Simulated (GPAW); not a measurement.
Two runs on CsCu2I3 (Cmcm).

```xyz
12
Lattice="5.2739 -6.5862 0.0000 5.2739 6.5862 0.0000 0.0000 0.0000 6.0972" Properties=species:S:1:pos:R:3 pbc="T T T"
Cs    5.2739    2.2683    1.5243
Cs    5.2739   -2.2683    4.5729
Cu    8.9763    0.0000    0.0000
Cu    1.5716    0.0000    3.0486
Cu    1.5716    0.0000    0.0000
Cu    8.9763    0.0000    3.0486
I     5.2739   -5.0003    1.5243
I     5.2739    5.0003    4.5729
I     7.5628   -1.5675    1.5243
I     2.9851    1.5675    4.5729
I     7.5628    1.5675    4.5729
I     2.9851   -1.5675    1.5243
```

The cell and positions come from the Crystallography Open Database and are kept as given unless a step says otherwise. Spin-orbit coupling is left out unless a run names it.

The first (GPAW, G0W0 on LDA, PAW, 2×2×2 mesh, 340 bands, screening to 50 eV, Godby-Needs plasmon pole) moved the gap on the mesh from 1.78 eV to 3.60 eV.

**Question.** What gap does the second give (GPAW, G0W0 on LDA, PAW, 2×2×2 mesh, 340 bands, screening to 50 eV, full frequency, Hilbert transform)?

3.61 eV, that is +0.01 eV from the first. These two treatments agree here; that need not hold for other pole counts or grids.

These stock PAW sets were not made for GW; the filled d or f shell of I lies in the frozen core, which bears on start and correction.

In the G0W0 run levels were corrected at 1 k point alone, so a gap called «on the mesh» is the least over those, and an edge elsewhere would be missed.

Measured cost of this study's runs, whether or not they are used above (GPAW, LDA, CsCu2I3, 12 atoms, k-mesh 2×2×2, cutoff 600 eV), all on 4 MPI ranks of Intel Xeon 6975P-C (Granite Rapids), shared host:

| run | bands | screening cutoff | frequencies | wall time |
| --- | --- | --- | --- | --- |
| states at fixed density | 350 | – | – | 4.4 min |
| G0W0 | 340 | 50 eV | plasmon pole | 3.3 min |
| G0W0 | 340 | 50 eV | full frequency | 5 min |

Each time is that of one step. Some steps read the files of earlier runs, which need not all be listed here.

[Paths, hosts, dates, memory and timing lines, banners, echoed tables and standing remarks are left out of the program output.]

[Logs are printed without paths, hosts, clocks, repeated set-up lines and the standing remarks that a program may print on its own settings, such as how far it seeks lower states.]

[Runs of the session that timed out or met a known fault of the program may be left out.]

[Hosts, paths, dates, database ids (printed as entryN), source tags and the programs' standing remarks are cut or masked in the printed files.]
